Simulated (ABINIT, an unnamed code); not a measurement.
# SiC (Moissanite 3C): response to strain, field and displacements, part 3 of 4

Aim: elastic and dielectric response of SiC (Moissanite 3C).

ABINIT 10.8.3; DFT LDA, scalar-relativistic, plane waves, PseudoDojo norm-conserving pseudopotentials.

So far, mean static dielectric tensor (ions relaxed, fixed cell): step 7 (modes with the sum rule) 10.2. The relaxed cell has a = 4.326 Å (conventional setting).

## 8. Sum rules set otherwise (asr 0)

Without the rule the raw error of the acoustic modes shows.

File anaddb.abi:

```
ddb_filepath "gamma_DDB"
output_file "anaddb.abo"
outdata_prefix "anaddb"
asr 0
chneut 0
enunit 2
eivec 1
nph1l 1
qph1l 0.0 0.0 0.0 1.0
dieflag 3
nph2l 3
qph2l 
    1.0 0.0 0.0 0.0
    0.0 0.0 1.0 0.0
    1.0 1.0 1.0 0.0
elaflag 3
instrflag 1
piezoflag 3
```

File mrgddb.in:

```
gamma_DDB
merged
2
dfpt_gammao_DS2_DDB
gso_DDB
```

Launch:

```console
> mrgddb < mrgddb.in > mrgddb.log
> OMP_NUM_THREADS=1 anaddb anaddb.abi > anaddb.log
```

anaddb.abo, the main output file:

```text
[banners, grids, parts of the stress and lines that vanish by symmetry left out]
-outvars_anaddb: echo values of input variables ----------------------

 Flags :
[...]
Dielectric Tensor and Effective Charges
[...]
Effective charge tensors after
[...]
Phonon wavevector (reduced coordinates) :  0.00000  0.00000  0.00000
 Phonon energies in Hartree :
[...]
Phonon energies in meV     :
-  5.440548E-02  5.440549E-02  5.440553E-02  9.893665E+01  9.893665E+01
-  9.893665E+01
 Phonon frequencies in cm-1    :
-  4.388098E-01  4.388099E-01  4.388102E-01  7.979779E+02  7.979779E+02
-  7.979779E+02
 Phonon frequencies in Thz     :
-  1.315519E-02  1.315519E-02  1.315520E-02  2.392278E+01  2.392278E+01
-  2.392278E+01
 Phonon energies in Kelvin  :
-  6.313493E-01  6.313495E-01  6.313499E-01  1.148112E+03  1.148112E+03
-  1.148112E+03
[...]
-  1  1.59144099E-06  0.00000000E+00 -3.69885072E-03
-     0.00000000E+00  0.00000000E+00  0.00000000E+00
-  2  1.59143942E-06  0.00000000E+00 -3.69884707E-03
-     0.00000000E+00  0.00000000E+00  0.00000000E+00
[...]
-  1  4.81196779E-07  3.69885103E-03  0.00000000E+00
-     0.00000000E+00  0.00000000E+00  0.00000000E+00
-  2  4.81196305E-07  3.69884738E-03  0.00000000E+00
-     0.00000000E+00  0.00000000E+00  0.00000000E+00
[...]
-  1  3.69885069E-03 -4.81113526E-07  1.59146616E-06
-     0.00000000E+00  0.00000000E+00  0.00000000E+00
-  2  3.69884704E-03 -4.81113052E-07  1.59146459E-06
-     0.00000000E+00  0.00000000E+00  0.00000000E+00
[...]
-  1  0.00000000E+00  0.00000000E+00  2.41888332E-03
-     0.00000000E+00  0.00000000E+00  0.00000000E+00
-  2  0.00000000E+00  0.00000000E+00 -5.65611644E-03
-     0.00000000E+00  0.00000000E+00  0.00000000E+00
[...]
-  1  3.02241482E-07  2.41888330E-03  0.00000000E+00
-     0.00000000E+00  0.00000000E+00  0.00000000E+00
-  2 -7.06736452E-07 -5.65611639E-03  0.00000000E+00
-     0.00000000E+00  0.00000000E+00  0.00000000E+00
[...]
-  1  2.41888330E-03 -3.02241482E-07  0.00000000E+00
-     0.00000000E+00  0.00000000E+00  0.00000000E+00
-  2 -5.65611639E-03  7.06736452E-07  0.00000000E+00
-     0.00000000E+00  0.00000000E+00  0.00000000E+00
[...]
-     1         -0.000000     0.000000     0.000043     0.000043
-     2         -0.000000    -0.000043     0.000000     0.000043
-     3         -0.000043     0.000000    -0.000000     0.000043
-     4          0.000000     0.000000     3.573490     3.573490
-     5          0.000447     3.573490    -0.000000     3.573490
-     6          3.573490    -0.000447    -0.000000     3.573490
[...]
-   1     Real    0.0000E+00  0.0000E+00  5.1052E-14  0.0000E+00  0.0000E+00  0.0000E+00  5.1052E-14
[...]
-   2     Real    0.0000E+00  5.1052E-14  0.0000E+00  0.0000E+00  0.0000E+00  0.0000E+00  5.1052E-14
[...]
-   3     Real    5.1052E-14  0.0000E+00  0.0000E+00  0.0000E+00  0.0000E+00  0.0000E+00  5.1052E-14
[...]
-   4     Real    0.0000E+00  0.0000E+00  4.8324E-04  0.0000E+00  0.0000E+00  0.0000E+00  4.8324E-04
[...]
-   5     Real    7.5448E-12  4.8324E-04  0.0000E+00  6.0382E-08  0.0000E+00  0.0000E+00  4.8324E-04
[...]
-   6     Real    4.8324E-04  7.5448E-12  0.0000E+00 -6.0382E-08  0.0000E+00  0.0000E+00  4.8324E-04
[...]
Phonon at Gamma, with non-analyticity in the
[...]
Phonon energies in Hartree :
[...]
Phonon energies in meV     :
-  5.440548E-02  5.440549E-02  5.440865E-02  9.893665E+01  9.893665E+01
-  1.207538E+02
 Phonon frequencies in cm-1    :
-  4.388098E-01  4.388099E-01  4.388354E-01  7.979779E+02  7.979779E+02
-  9.739454E+02
 Phonon frequencies in Thz     :
-  1.315519E-02  1.315519E-02  1.315595E-02  2.392278E+01  2.392278E+01
-  2.919815E+01
 Phonon energies in Kelvin  :
-  6.313493E-01  6.313495E-01  6.313862E-01  1.148112E+03  1.148112E+03
-  1.401290E+03
[...]
-  1  0.00000000E+00  0.00000000E+00 -3.69885106E-03
-     0.00000000E+00  0.00000000E+00  0.00000000E+00
-  2  0.00000000E+00  0.00000000E+00 -3.69884741E-03
-     0.00000000E+00  0.00000000E+00  0.00000000E+00
[...]
Phonon at Gamma, with non-analyticity in the
[...]
Phonon energies in Hartree :
[...]
Phonon energies in meV     :
-  5.440549E-02  5.440553E-02  5.440860E-02  9.893665E+01  9.893665E+01
-  1.207538E+02
 Phonon frequencies in cm-1    :
-  4.388099E-01  4.388102E-01  4.388350E-01  7.979779E+02  7.979779E+02
-  9.739454E+02
 Phonon frequencies in Thz     :
-  1.315519E-02  1.315520E-02  1.315594E-02  2.392278E+01  2.392278E+01
-  2.919815E+01
 Phonon energies in Kelvin  :
-  6.313495E-01  6.313499E-01  6.313856E-01  1.148112E+03  1.148112E+03
-  1.401290E+03
[...]
Phonon at Gamma, with non-analyticity in the
[...]
Phonon energies in Hartree :
[...]
Phonon energies in meV     :
-  5.440548E-02  5.440551E-02  5.440862E-02  9.893665E+01  9.893665E+01
-  1.207538E+02
 Phonon frequencies in cm-1    :
-  4.388098E-01  4.388101E-01  4.388351E-01  7.979779E+02  7.979779E+02
-  9.739454E+02
 Phonon frequencies in Thz     :
-  1.315519E-02  1.315519E-02  1.315595E-02  2.392278E+01  2.392278E+01
-  2.919815E+01
 Phonon energies in Kelvin  :
-  6.313494E-01  6.313498E-01  6.313858E-01  1.148112E+03  1.148112E+03
-  1.401290E+03
[...]
-  1  2.98364245E-03 -1.83309583E-03 -1.19127522E-03
-     0.00000000E+00  0.00000000E+00  0.00000000E+00
-  2  2.98363961E-03 -1.83309392E-03 -1.19127394E-03
-     0.00000000E+00  0.00000000E+00  0.00000000E+00
[...]
-  1  2.15543296E-03  2.12971273E-03  2.12131848E-03
-     0.00000000E+00  0.00000000E+00  0.00000000E+00
-  2  2.15541508E-03  2.12969488E-03  2.12130064E-03
-     0.00000000E+00  0.00000000E+00  0.00000000E+00
[...]
-  1  4.57769172E-04  1.43494648E-03 -1.89271565E-03
-     0.00000000E+00  0.00000000E+00  0.00000000E+00
-  2 -1.07040952E-03 -3.35536000E-03  4.42576952E-03
-     0.00000000E+00  0.00000000E+00  0.00000000E+00
[...]
-  1  1.92122662E-03 -1.35705304E-03 -5.64173579E-04
-     0.00000000E+00  0.00000000E+00  0.00000000E+00
-  2 -4.49243723E-03  3.17322045E-03  1.31921678E-03
-     0.00000000E+00  0.00000000E+00  0.00000000E+00
[...]
Direction                     Dielectric constant
[...]
Elastic Tensor (clamped ion) (unit:10^2GP):
[...]
Elastic Tensor (relaxed ion) (unit:10^2GP):
[...]
Calculation of the tensor related to piezoelectric effetc
[...]
Proper piezoelectric constants (clamped ion) (unit:c/m^2)
[...]
Proper piezoelectric constants (relaxed ion) (unit:c/m^2)
[...]
-0.00000000     -0.04233642      0.00000000
     -0.00000000      0.00000000     -0.04233643
-
```

Zone-centre frequencies as printed; negative means imaginary. Modes:

```
mode  frequency (cm⁻¹)
   1              0.44
   2              0.44
   3              0.44
   4               798
   5               798
   6               798
```

(Continued in part 4 of 4.)

[Host names and launcher messages were left out of these logs when they were recorded.]

[Logs are printed without paths, hosts, clocks, repeated set-up lines and the standing remarks that a program may print on its own settings, such as how far it seeks lower states.]

[Hosts, paths, dates, database ids (printed as entryN), source tags and the programs' standing remarks are cut or masked in the printed files.]
